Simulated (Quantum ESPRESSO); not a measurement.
## Band extrema and thermoelectric coefficients of CeO2

Aim: where do the bands of CeO2 have their extrema, how heavy are electrons and holes, and what Seebeck coefficient follows?

Calculated with Quantum ESPRESSO 7.5; DFT PBE, scalar-relativistic, plane waves, SSSP efficiency pseudopotentials.

**Measured values to reproduce.**

“Strengths of covalent bonds in LnO2 determined from O K-edge XANES spectra using a Hubbard model” (2023, pmc:10646950) quotes from earlier work for CeO2, fluorite (bulk CeO2, literature): band gap (O 2p to Ce 4f charge-transfer optical gap, earlier measurement) 3.23 ± 0.05 eV [Literature optical onset of the O 2p to Ce 4f charge-transfer band].

### 1. The structure

It takes space group Fm-3m (No. 225, cubic). The conventional cell has a = 5.407 Å, b = 5.407 Å, c = 5.407 Å, α = 90.00°, β = 90.00°, γ = 90.00°. Nearest to Ce lie 8 O at 2.34 Å. Nearest to O lie 4 Ce at 2.34 Å. Farther neighbours and most contacts between anions are not listed.

### 2. A first look on a coarse mesh

A coarse mesh with broad smearing shows cheaply whether there is a gap and how far the cell is from rest. The later settings follow from it.

Input file probe.in:

```
&CONTROL
  calculation = 'scf'
  prefix      = 'x'
  outdir      = './tmp'
  pseudo_dir  = './pseudo'
  tprnfor     = .true.
  tstress     = .true.
  verbosity   = 'high'
/
&SYSTEM
  ibrav       = 0
  nat         = 3
  ntyp        = 2
  ecutwfc     = 60.0
  ecutrho     = 480.0
  occupations = 'smearing'
  smearing    = 'gaussian'
  degauss     = 0.01
/
&ELECTRONS
  conv_thr         = 1.0d-07
  mixing_beta      = 0.7
  electron_maxstep = 100
/
ATOMIC_SPECIES
 Ce    140.1160  Ce.upf
 O      15.9990  O.upf
CELL_PARAMETERS angstrom
     0.000000000    2.703650000    2.703650000
     2.703650000    0.000000000    2.703650000
     2.703650000    2.703650000    0.000000000
ATOMIC_POSITIONS crystal
 Ce     0.000000000   0.000000000   0.000000000
 O      0.250000000   0.250000000   0.250000000
 O      0.750000000   0.750000000   0.750000000
K_POINTS automatic
 6 6 6 0 0 0
```

Command:

```console
OMP_NUM_THREADS=1 mpirun -n 4 pw.x -nk 4 -in probe.in > probe.out
```

The program printed:

```text
Program PWSCF v.7.5

     This program is part of the open-source Quantum ESPRESSO suite
     for quantum simulation of materials; please cite
         "P. Giannozzi et al., J. Phys.:Condens. Matter 21 395502 (2009);
         "P. Giannozzi et al., J. Phys.:Condens. Matter 29 465901 (2017);
         "P. Giannozzi et al., J. Chem. Phys. 152 154105 (2020);
     in publications or presentations arising from this work. More details at

     file Ce.upf: wavefunction(s)  6S 0P 5D 0D 4F 0F renormalized
     file O.upf: wavefunction(s)  2P renormalized
     Message from routine setup:
     using ibrav=0 with symmetry is DISCOURAGED, use correct ibrav instead

     G-vector sticks info
     --------------------
     sticks:   dense  smooth     PW     G-vecs:    dense   smooth      PW
     Sum        1735     859    253                47447    16625    2733

     Using Slab Decomposition

     bravais-lattice index     =            0
     lattice parameter (alat)  =       7.2254  a.u.
     unit-cell volume          =     266.7338 (a.u.)^3
     number of atoms/cell      =            3
     number of atomic types    =            2
     number of electrons       =        24.00
     number of Kohn-Sham states=           16
     kinetic-energy cutoff     =      60.0000  Ry
     charge density cutoff     =     480.0000  Ry
     scf convergence threshold =      1.0E-07
     mixing beta               =       0.7000
     number of iterations used =            8  plain     mixing
     Exchange-correlation= SLA  PW   PBX  PBC
                           (   1   4   3   4   0   0   0)

     celldm(1)=   7.225441  celldm(2)=   0.000000  celldm(3)=   0.000000
     celldm(4)=   0.000000  celldm(5)=   0.000000  celldm(6)=   0.000000

     crystal axes: (cart. coord. in units of alat)
               a(1) = (   0.000000   0.707107   0.707107 )
               a(2) = (   0.707107   0.000000   0.707107 )
               a(3) = (   0.707107   0.707107   0.000000 )

     reciprocal axes: (cart. coord. in units 2 pi/alat)
               b(1) = ( -0.707107  0.707107  0.707107 )
               b(2) = (  0.707107 -0.707107  0.707107 )
               b(3) = (  0.707107  0.707107 -0.707107 )

     PseudoPot. # 1 for Ce read from file:
     ./pseudo/Ce.upf
     Pseudo is Projector augmented-wave + core cor, Zval = 12.0
     Shape of augmentation charge: BESSEL
     Using radial grid of 1102 points,  8 beta functions with:
                l(1) =   0
                l(2) =   0
                l(3) =   1
                l(4) =   1
                l(5) =   2
                l(6) =   2
                l(7) =   3
                l(8) =   3
     Q(r) pseudized with 0 coefficients

     PseudoPot. # 2 for O  read from file:
     ./pseudo/O.upf
     Pseudo is Projector augmented-wave + core cor, Zval =  6.0
     Shape of augmentation charge: BESSEL
     Using radial grid of 1095 points,  4 beta functions with:
                l(1) =   0
                l(2) =   0
                l(3) =   1
                l(4) =   1
     Q(r) pseudized with 0 coefficients

     atomic species   valence    mass     pseudopotential
     Ce               12.00   140.11600     Ce( 1.00)
     O                 6.00    15.99900     O ( 1.00)

     48 Sym. Ops., with inversion, found

                                    s                        frac. trans.

      isym =  1     identity

 cryst.   s( 1) = (     1          0          0      )
                  (     0          1          0      )
                  (     0          0          1      )

 cart.    s( 1) = (  1.0000000 -0.0000000  0.0000000 )
                  ( -0.0000000  1.0000000  0.0000000 )
                  ( -0.0000000  0.0000000  1.0000000 )

      isym =  2     180 deg rotation - cart. axis [0,0,1]

 cryst.   s( 2) = (     0          1         -1      )
                  (     1          0         -1      )
                  (     0          0         -1      )

 cart.    s( 2) = ( -1.0000000  0.0000000  0.0000000 )
                  (  0.0000000 -1.0000000  0.0000000 )
                  (  0.0000000 -0.0000000  1.0000000 )

      isym =  3     180 deg rotation - cart. axis [0,1,0]

 cryst.   s( 3) = (     0         -1          1      )
                  (     0         -1          0      )
                  (     1         -1          0      )

 cart.    s( 3) = ( -1.0000000 -0.0000000 -0.0000000 )
                  (  0.0000000  1.0000000 -0.0000000 )
                  (  0.0000000  0.0000000 -1.0000000 )

      isym =  4     180 deg rotation - cart. axis [1,0,0]

 cryst.   s( 4) = (    -1          0          0      )
                  (    -1          0          1      )
                  (    -1          1          0      )

 cart.    s( 4) = (  1.0000000  0.0000000 -0.0000000 )
                  ( -0.0000000 -1.0000000 -0.0000000 )
                  ( -0.0000000 -0.0000000 -1.0000000 )

      isym =  5     180 deg rotation - cart. axis [1,1,0]

 cryst.   s( 5) = (    -1          0          1      )
[...]
cart.    s( 5) = ( -0.0000000  1.0000000 -0.0000000 )
[...]
isym =  6     180 deg rotation - cart. axis [1,-1,0]

 cryst.   s( 6) = (     0         -1          0      )
[...]
cart.    s( 6) = (  0.0000000 -1.0000000 -0.0000000 )
[...]
isym =  7      90 deg rotation - cart. axis [0,0,-1]

 cryst.   s( 7) = (     0          1          0      )
[...]
cart.    s( 7) = (  0.0000000  1.0000000  0.0000000 )
[...]
isym =  8      90 deg rotation - cart. axis [0,0,1]

 cryst.   s( 8) = (     1          0         -1      )
[...]
cart.    s( 8) = ( -0.0000000 -1.0000000  0.0000000 )
[...]
isym =  9     180 deg rotation - cart. axis [1,0,1]

 cryst.   s( 9) = (    -1          1          0      )
[...]
cart.    s( 9) = (  0.0000000  0.0000000  1.0000000 )
[...]
isym = 10     180 deg rotation - cart. axis [-1,0,1]

 cryst.   s(10) = (     0          0         -1      )
[...]
cart.    s(10) = ( -0.0000000  0.0000000 -1.0000000 )
[...]
isym = 11      90 deg rotation - cart. axis [0,1,0]

 cryst.   s(11) = (     0          0          1      )
[...]
cart.    s(11) = ( -0.0000000 -0.0000000  1.0000000 )
[...]
isym = 12      90 deg rotation - cart. axis [0,-1,0]

 cryst.   s(12) = (     1         -1          0      )
[...]
occupation numbers
     1.0000   1.0000   1.0000   1.0000   1.0000   1.0000   1.0000   1.0000
     1.0000   1.0000   1.0000   1.0000   0.0000   0.0000   0.0000   0.0000

          k = 0.2357 0.0000-0.0000 (  2077 PWs)   bands (ev):

[...]
occupation numbers
[...]
k = 0.3536 0.1179-0.1179 (  2090 PWs)   bands (ev):

[...]
occupation numbers
[...]
k =-0.2357-0.4714 0.4714 (  2092 PWs)   bands (ev):

[...]
occupation numbers
[...]
k =-0.1179-0.3536 0.3536 (  2090 PWs)   bands (ev):

[...]
occupation numbers
[...]
k = 0.0000-0.2357 0.2357 (  2083 PWs)   bands (ev):

[...]
occupation numbers
[...]
k = 0.4714 0.0000-0.0000 (  2080 PWs)   bands (ev):

[...]
occupation numbers
[...]
k =-0.1179-0.5893 0.5893 (  2092 PWs)   bands (ev):

[...]
occupation numbers
[...]
k =-0.0000-0.4714 0.4714 (  2121 PWs)   bands (ev):

[...]
occupation numbers
[...]
k =-0.7071 0.0000 0.0000 (  2100 PWs)   bands (ev):

[...]
occupation numbers
[...]
k =-0.2357-0.4714 0.7071 (  2092 PWs)   bands (ev):

[...]
occupation numbers
[...]
k =-0.1179-0.3536 0.5893 (  2100 PWs)   bands (ev):

   -21.1559  -7.1273  -6.6888  -4.0683  -2.1594  -1.6660   8.3300   8.6180
     9.1777   9.9459  10.1516  10.7440  13.0214  13.1435  13.2178  13.3154

     occupation numbers
     1.0000   1.0000   1.0000   1.0000   1.0000   1.0000   1.0000   1.0000
     1.0000   1.0000   1.0000   1.0000   0.0000   0.0000   0.0000   0.0000

          k =-0.7071 0.2357 0.0000 (  2114 PWs)   bands (ev):

   -21.1377  -7.4356  -6.3803  -4.1954  -2.6834  -1.0752   7.6513   9.1544
     9.8707  10.0473  10.2417  10.3453  13.0485  13.1282  13.1390  13.2916

     occupation numbers
     1.0000   1.0000   1.0000   1.0000   1.0000   1.0000   1.0000   1.0000
     1.0000   1.0000   1.0000   1.0000   0.0000   0.0000   0.0000   0.0000

     the Fermi energy is    12.0036 ev

!    total energy              =    -565.83845440 Ry
     total all-electron energy =      -783.532239 Ry
     estimated scf accuracy    <       0.00000002 Ry
     smearing contrib. (-TS)   =      -0.00000000 Ry
     internal energy E=F+TS    =    -565.83845440 Ry

     The total energy is F=E-TS. E is the sum of the following terms:
     one-electron contribution =     -10.41771383 Ry
     hartree contribution      =      24.36288989 Ry
     xc contribution           =     -28.80746337 Ry
     ewald contribution        =    -127.19791849 Ry
     one-center paw contrib.   =    -423.77824860 Ry
      -> PAW hartree energy AE =      43.03169846 Ry
      -> PAW hartree energy PS =     -42.85857269 Ry
      -> PAW xc energy AE      =    -416.83521003 Ry
      -> PAW xc energy PS      =      11.92427154 Ry
      -> total E_H with PAW    =      24.53601566 Ry
      -> total E_XC with PAW   =    -433.71840187 Ry

     convergence has been achieved in  40 iterations

     Forces acting on atoms (cartesian axes, Ry/au):

     atom    1 type  1   force =     0.00000000    0.00000000   -0.00000000
     atom    2 type  2   force =    -0.00000000   -0.00000000    0.00000000
     atom    3 type  2   force =    -0.00000000    0.00000000    0.00000000
     The non-local contrib.  to forces
     atom    1 type  1   force =     0.00000000    0.00000000    0.00000000
     atom    2 type  2   force =     0.00000000   -0.00000000    0.00000000
     atom    3 type  2   force =     0.00000000    0.00000000   -0.00000000
     The ionic contribution  to forces
     atom    1 type  1   force =    -0.00000000   -0.00000000   -0.00000000
     atom    2 type  2   force =    -0.00000000    0.00000000   -0.00000000
     atom    3 type  2   force =     0.00000000    0.00000000   -0.00000000
     The local contribution  to forces
     atom    1 type  1   force =    -0.00000000   -0.00000000    0.00000000
     atom    2 type  2   force =     0.00000000    0.00000000    0.00000000
     atom    3 type  2   force =     0.00000000    0.00000000    0.00000000
     The core correction contribution to forces
     atom    1 type  1   force =     0.00000000    0.00000000    0.00000000
     atom    2 type  2   force =     0.00000000   -0.00000000    0.00000000
     atom    3 type  2   force =     0.00000000    0.00000000    0.00000000
     The Hubbard contrib.    to forces
     atom    1 type  1   force =     0.00000000    0.00000000    0.00000000
     atom    2 type  2   force =     0.00000000    0.00000000    0.00000000
     atom    3 type  2   force =     0.00000000    0.00000000    0.00000000
     The SCF correction term to forces
     atom    1 type  1   force =     0.00000000   -0.00000000   -0.00000000
     atom    2 type  2   force =     0.00000000    0.00000000    0.00000000
     atom    3 type  2   force =     0.00000000   -0.00000000   -0.00000000

     Total force =     0.000000     Total SCF correction =     0.000000

     Computing stress (Cartesian axis) and pressure

          total   stress  (Ry/bohr**3)                   (kbar)     P=       63.43
   0.00043118   0.00000000   0.00000000           63.43        0.00        0.00
   0.00000000   0.00043118  -0.00000000            0.00       63.43       -0.00
  -0.00000000  -0.00000000   0.00043118           -0.00       -0.00       63.43

     kinetic stress (kbar)  20579.50     -0.00     -0.00
                               -0.00  20579.50     -0.00
                               -0.00     -0.00  20579.50

     local   stress (kbar)  -6922.12      0.00     -0.00
                                0.00  -6922.12     -0.00
                               -0.00     -0.00  -6922.12

     nonloc. stress (kbar)  10100.57     -0.00      0.00
                               -0.00  10100.57      0.00
                                0.00      0.00  10100.57

     hartree stress (kbar)   4478.75      0.00      0.00
                                0.00   4478.75      0.00
                                0.00      0.00   4478.75

     exc-cor stress (kbar)  -2379.04      0.00     -0.00
                                0.00  -2379.04     -0.00
                               -0.00     -0.00  -2379.04

     corecor stress (kbar)  -2410.79     -0.00     -0.00
                               -0.00  -2410.79     -0.00
                               -0.00     -0.00  -2410.79

     ewald   stress (kbar) -23383.44      0.00      0.00
                                0.00 -23383.44      0.00
                                0.00      0.00 -23383.44

     hubbard stress (kbar)      0.00      0.00      0.00
                                0.00      0.00      0.00
                                0.00      0.00      0.00

     DFT-D   stress (kbar)      0.00      0.00      0.00
[...]
XDM     stress (kbar)      0.00      0.00      0.00
[...]
dft-nl  stress (kbar)      0.00      0.00      0.00
                                0.00      0.00      0.00
                                0.00      0.00      0.00

     TS-vdW  stress (kbar)      0.00      0.00      0.00
                                0.00      0.00      0.00
                                0.00      0.00      0.00

     MDB     stress (kbar)      0.00      0.00      0.00
                                0.00      0.00      0.00
                                0.00      0.00      0.00

     3D-RISM stress (kbar)      0.00      0.00      0.00
                                0.00      0.00      0.00
                                0.00      0.00      0.00

     Writing all to output data dir ./tmp/x.save/ :
     XML data file, charge density, pseudopotentials, collected wavefunctions

   JOB DONE.
```

Run time: 40 s. Hardware: 4 MPI ranks of Arm Neoverse V1, shared host; peak memory 0.18 GiB.

This step gave:

```yaml
free_energy: -7698.6244 eV
energy_per_atom: -2566.2081 eV
volume_per_atom: 13.18 Å³
pressure: 6.343 GPa
gap_on_the_ground_state_mesh: 2.069 eV
```

The cell starts compressed (6.3 GPa), and the mesh shows a gap of 2.07 eV.

(Part 1 of 6 ends here.)

[Launcher and loader lines and one remark on files are left out of these logs.]

[Logs are printed without paths, hosts, clocks, repeated set-up lines and the standing remarks that a program may print on its own settings, such as how far it seeks lower states.]

[Hosts, paths, dates, database ids (printed as entryN), source tags and the programs' standing remarks are cut or masked in the printed files.]
